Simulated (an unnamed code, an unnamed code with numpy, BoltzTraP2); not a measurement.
# Strain and the band edges of KI, part 2 of 2

What does a small strain do to the gap and valleys of KI? The cell was relaxed beforehand at this level; its volume lies 11.4 % under that of the starting entry.

unnamed code; DFT LDA, scalar-relativistic, plane waves, PAW.

So far. Step 6 (Strained cell: along z, +0.5 %): At this level the gap is 3.29 eV on the k-mesh of the self-consistent run, which can miss the band edges. Step 7 (Strained cell: along z, -0.5 %): The run ends at a pressure of 0.20 GPa.

### 8. Strained cell: shear along [111], +0.5 %

A shear along [111] gives the trigonal potential and C44.

The cell differs from the one that the last finished run ended in (c 4.101 → 4.121 Å, α 90.0 → 89.4°, β 90.0 → 89.4°, γ 90.0 → 89.4°).

input.yaml

```yaml
crystal:
  lattice:
    - [4.1212133185, 0.0206060666, 0.0206060666]
    - [0.0206060666, 4.1212133185, 0.0206060666]
    - [0.0206060666, 0.0206060666, 4.1212133185]
  atoms:
    - { symbol: K, position: [0.0, 0.0, 0.0] }
    - { symbol: I, position: [0.5, 0.5, 0.5] }
kpoints:
  mp_grid: { grid: [4, 4, 4] }
hamiltonian:
  xc: lda
scf:
  occupations: { method: gaussian, width: 0.01 }
  n_extra_bands: 6
output:
  forces: true
  stress: true
  eigenvalues: true
  eigenstates:
    kpoints:
      - [0.0, 0.0, 0.0]
      - [0.0, 0.5, 0.5]
      - [0.5, 0.0, 0.5]
      - [0.5, 0.5, 0.0]
      - [0.0, 0.5, 0.5]
      - [0.5, 0.0, 0.5]
      - [0.5, 0.5, 0.0]
  write_potential: true
  volumetric_format: npy
```

On the command line:

```bash
$ dft run input.yaml --threads 2 --pin off --max-ram 5120MiB --backend cpu --events-out ev --progress --plain --runs-dir out
```

Numbers of over 12 decimals in the logs are rounded to 6 here.

What it wrote:

```text
[...]
Crystal: 2 atoms, lattice volume = 69.991 Å³
Basis set: ecut = 420 eV, 1359 PW (Γ)
Bands: 19, of which v1, the nominal top of the filled ones, is band 13 counted from 1 (12 counted from 0)
Symmetry: 12 space group operations
[...]
k-points: 13 of 64
[...]
k-point 0: bands = [... 9 lower, -6.7612, 4.4087, 4.4087, 4.4352, 8.1724, 9.1312, 9.1312, 13.1700, ... 2 higher]
  k-point 1: bands = [... 9 lower, -6.4814, 2.9842, 4.4290, 4.4584, 9.2453, 9.6097, 10.8765, 13.0700, ... 2 higher]
  k-point 2: bands = [... 9 lower, -6.2318, 2.0237, 4.4477, 4.4893, 10.4058, 10.6297, 11.7149, 12.2285, ... 2 higher]
  k-point 12: bands = [... 9 lower, -6.0404, 2.7524, 2.7714, 2.7714, 10.2605, 10.3836, 10.3836, 13.8489, ... 2 higher]
[key lines of the parts left out:]
SCF converged after 6 iterations
Free energy (F): -8855.016023 eV
Fermi energy:    6.515188 eV
P = ⅓ Tr σ = 0.1111 GPa (1.111 kbar)
```

Elapsed: 1.1 s, on 2 threads of Arm Neoverse V2, shared host; peak memory 0.29 GiB.

From the run's Fermi level; bands 1 to 13 are filled. Levels at the listed points:

```csv
k1,k2,k3,band 11 (eV),band 12 (eV),band 13 (eV),band 14 (eV),band 15 (eV),band 16 (eV)
0,0,0,-2.107,-2.107,-2.08,1.657,2.616,2.616
0,0.5,0.5,-3.747,-3.719,-1.657,1.864,3.854,4.913
0.5,0,0.5,-3.747,-3.719,-1.657,1.864,3.854,4.913
0.5,0.5,0,-3.747,-3.719,-1.657,1.864,3.854,4.913
0,0.5,0.5,-3.747,-3.719,-1.657,1.864,3.854,4.913
0.5,0,0.5,-3.747,-3.719,-1.657,1.864,3.854,4.913
0.5,0.5,0,-3.747,-3.719,-1.657,1.864,3.854,4.913
```

The run ends at a pressure of 0.11 GPa.

### 9. Strained cell: shear along [111], -0.5 %

The same strain reversed: the difference of the two runs gives the linear term.

The cell differs from the one that the last finished run ended in (α 89.4 → 90.6°, β 89.4 → 90.6°, γ 89.4 → 90.6°).

Edit input.yaml of step 8 so:

```diff
@@ -2,5 +2,5 @@
   lattice:
-    - [4.1212133185, 0.0206060666, 0.0206060666]
-    - [0.0206060666, 4.1212133185, 0.0206060666]
-    - [0.0206060666, 0.0206060666, 4.1212133185]
+    - [4.1212133185, -0.0206060666, -0.0206060666]
+    - [-0.0206060666, 4.1212133185, -0.0206060666]
+    - [-0.0206060666, -0.0206060666, 4.1212133185]
   atoms:
```

What it wrote:

```text
[...]
Crystal: 2 atoms, lattice volume = 69.991 Å³
Basis set: ecut = 420 eV, 1357 PW (Γ)
Bands: 19, of which v1, the nominal top of the filled ones, is band 13 counted from 1 (12 counted from 0)
Symmetry: 12 space group operations
[...]
k-points: 13 of 64
[...]
k-point 0: bands = [... 9 lower, -6.7611, 4.4006, 4.4262, 4.4262, 8.1724, 9.1312, 9.1312, 13.1438, ... 2 higher]
  k-point 1: bands = [... 9 lower, -6.4813, 2.9843, 4.4292, 4.4584, 9.2453, 9.6097, 10.8766, 13.0730, ... 2 higher]
  k-point 2: bands = [... 9 lower, -6.2316, 2.0237, 4.4476, 4.4896, 10.4058, 10.6298, 11.7149, 12.2287, ... 2 higher]
  k-point 12: bands = [... 9 lower, -6.0402, 2.7591, 2.7591, 2.7772, 10.3001, 10.3001, 10.4275, 13.8919, ... 2 higher]
[key lines of the parts left out:]
SCF converged after 6 iterations
Free energy (F): -8855.015971 eV
Fermi energy:    6.515249 eV
P = ⅓ Tr σ = 0.1117 GPa (1.117 kbar)
```

Wall time 1.1 s (2 threads); peak memory 0.29 GiB; 2 s of CPU time.

From the run's Fermi level; bands 1 to 13 are filled. Levels at the listed points:

```csv
k1,k2,k3,band 11 (eV),band 12 (eV),band 13 (eV),band 14 (eV),band 15 (eV),band 16 (eV)
0,0,0,-2.115,-2.089,-2.089,1.657,2.616,2.616
0,0.5,0.5,-3.747,-3.718,-1.657,1.864,3.854,4.91
0.5,0,0.5,-3.747,-3.718,-1.657,1.864,3.854,4.91
0.5,0.5,0,-3.747,-3.718,-1.657,1.864,3.854,4.91
0,0.5,0.5,-3.747,-3.718,-1.657,1.864,3.854,4.91
0.5,0,0.5,-3.747,-3.718,-1.657,1.864,3.854,4.91
0.5,0.5,0,-3.747,-3.718,-1.657,1.864,3.854,4.91
```

The run ends at a pressure of 0.11 GPa.

### 10. Deformation potentials

Levels of different cells share no zero. Differences between bands need none; single edges are taken against the potential at the nuclei and a deep semicore band.

This step: DFT LDA, scalar-relativistic, plane waves, PAW (unnamed code with numpy post-processing).

Numbers from this step:

* bulk modulus: 19.4 GPa
* conduction volume potential: -4.67 eV, from the deepest semicore band
* valence volume potential: -1.545 eV, from the deepest semicore band
* C11: 44.8 GPa
* C12: 6.8 GPa
* C44: 5.8 GPa
* volume deformation potential of the gap: -3.126 eV, dE_gap/dlnV
* pressure coefficient of the gap: 160.8 meV/GPa

Central differences at +-0.005; hydro per unit volume strain; trig: xy = yz = xz; mean over a degenerate set; potential at the nuclei: smooth potential under a Gaussian of 0.2 Å, mean over atoms; neither reference gives absolute potentials. Deformation, by row:

```csv
strain,band,point,kx (Å⁻¹),ky (Å⁻¹),kz (Å⁻¹),"dE/d(strain), from the electrostatic potential at the nuclei (eV)",the same from the deepest semicore band (eV),lowest branch less the mean (eV),highest branch less the mean (eV)
hydro,conduction,Γ,0,0,0,-3.55,-4.67,-,-
hydro,conduction,M,0,-0.762,-0.762,0.953,-0.167,-,-
hydro,valence,M,0,-0.762,-0.762,-0.425,-1.545,-,-
zz,conduction,Γ,0,0,0,-3.542,-4.694,-,-
zz,conduction,M,0,-0.762,-0.762,0.295,-0.857,-,-
zz,conduction,M,-0.762,-0.762,0,2.284,1.132,-,-
zz,valence,M,0,-0.762,-0.762,1.605,0.453,-,-
zz,valence,M,-0.762,-0.762,0,-4.48,-5.632,-,-
trig,conduction,Γ,0,0,0,0,0.013,-,-
trig,conduction,M,0,-0.762,-0.762,-0.004,0.009,-,-
trig,valence,M,0,-0.762,-0.762,-0.012,0.001,-,-
```

One per cent more volume, by uniform scaling, moves the gap of 3.32 eV by -31 meV.

### 11. Outcome

- bulk modulus: 19.4 GPa
- conduction volume potential: -4.67 eV, from the deepest semicore band
- valence volume potential: -1.545 eV, from the deepest semicore band
- C11: 44.8 GPa
- C12: 6.8 GPa
- C44: 5.8 GPa
- volume deformation potential of the gap: -3.126 eV, dE_gap/dlnV
- pressure coefficient of the gap: 160.8 meV/GPa

In words: The gap changes by -3.13 eV per unit of uniform volume strain, and by 161 meV per GPa of hydrostatic pressure. Uniform shrinking of the cell opens the gap. Differences between bands need no reference. Shifts of a single edge depend on the reference, and neither one used here is absolute. The order of the valleys is fragile: by their volume potentials in LDA the M valley drops below the Γ valley at a volume change of about -4.6 %. Spin–orbit coupling is left out, which can shift and split bands of the heavier elements.

[Launcher and loader lines and one remark on files are left out of these logs.]

[Logs are printed without paths, hosts, clocks, repeated set-up lines and the standing remarks that a program may print on its own settings, such as how far it seeks lower states.]

[Hosts, paths, dates, database ids (printed as entryN), source tags and the programs' standing remarks are cut or masked in the printed files.]
